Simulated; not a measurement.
# BAs (F-43m): ε∞ against k divisions along a1, fitted and tested on a withheld row

System: BAs (F-43m), 1 B and 1 As in the cell. Cell as run: a = 3.346, b = 3.346, c = 3.346 Å, angles 60.0, 60.0, 60.0°, 2 atoms. From the study “BAs (F-43m): the dielectric response against the k mesh”.

Method: DFT LDA, scalar-relativistic, plane waves, PAW; PAW set soft_1. Settings shared by all rows: cutoff 420 eV. The highest mode without the field stays within 1 cm⁻¹ of its last value from 8 divisions on. The PAW files were made for PBE; the program adapts parts of them to the functional of the run, but their partial waves stay those of PBE, an approximation that was not tested in this session. Only the zone centre was solved, so an instability at another wavevector cannot show here.

One cell throughout; the field response is solved on the k mesh of the run itself.

The table, with one value held back:

```csv
k divisions along a1,ε∞
4,8.116
6,9.069
8,9.447
10,9.584
12,9.632
14,?
16,9.654
20,9.657
```

What ε∞ should the row at k divisions along a1 = 14 hold? Fit a suitable law to the other rows.

**Law.** In an insulator the error of a k mesh falls about exponentially with the number of divisions N, so ε∞ is a straight line in u = exp(−N/N₀); trying N₀ in steps of 0.1 on the rows given, the residuals are least at N₀ = 1.9. Only rows from 6 divisions up are used. In symbols, ε∞ = c0 + c1 u.

**Fit.** Least squares on 6 rows: the means are 0.0107646 for u and 9.50717 for the value; the sums about the means are Sxx = 0.0013626 and Sxy = -0.0188616. So c1 = Sxy/Sxx = -13.8423 and c0 = 9.50717 − c1 × 0.0107646 = 9.65617.

```csv
k divisions along a1,computed,fit,computed − fit
6,9.069,9.0677,0.0013
8,9.447,9.4508,-0.0038
10,9.584,9.5845,-0.0005
12,9.632,9.6312,0.0008
16,9.654,9.6531,0.0009
20,9.657,9.6558,0.0012
```

The intercept, 9.6562, is this law's estimate for an infinitely dense mesh, but the densest mesh of the table has already passed it, so one exponential fails in the tail.

**Prediction.** At k divisions along a1 = 14 the law predicts 9.6474. The computed value is 9.648, within one unit of its last digit of the prediction. The row lies between fitted rows, so this is an interpolation. The miss is of the size of the rounding of the printed values.

Wall times in the study that this comes from, which may hold more runs than are used here (LDA, BAs, 2 atoms, cutoff 420 eV), all on 4 threads of AMD EPYC 7B13 (Zen 3), shared host:

| run | k-mesh | wall time |
| --- | --- | --- |
| cell relaxation | 10×10×10 | 2.1 s |
| cell relaxation | 12×12×12 | 2 s |
| DFPT phonons | 4×4×4 | 1.4 s |
| DFPT phonons | 6×6×6 | 2.4 s |
| DFPT phonons | 8×8×8 | 4 s |
| DFPT phonons | 10×10×10 | 7 s |
| DFPT phonons | 12×12×12 | 10 s |
| DFPT phonons | 14×14×14 | 16 s |
| DFPT phonons | 16×16×16 | 24 s |
| DFPT phonons | 20×20×20 | 42 s |

[Logs are printed without paths, hosts, clocks, repeated set-up lines and the standing remarks that a program may print on its own settings, such as how far it seeks lower states.]

[Hosts, paths, dates, database ids (printed as entryN), source tags and the programs' standing remarks are cut or masked in the printed files.]
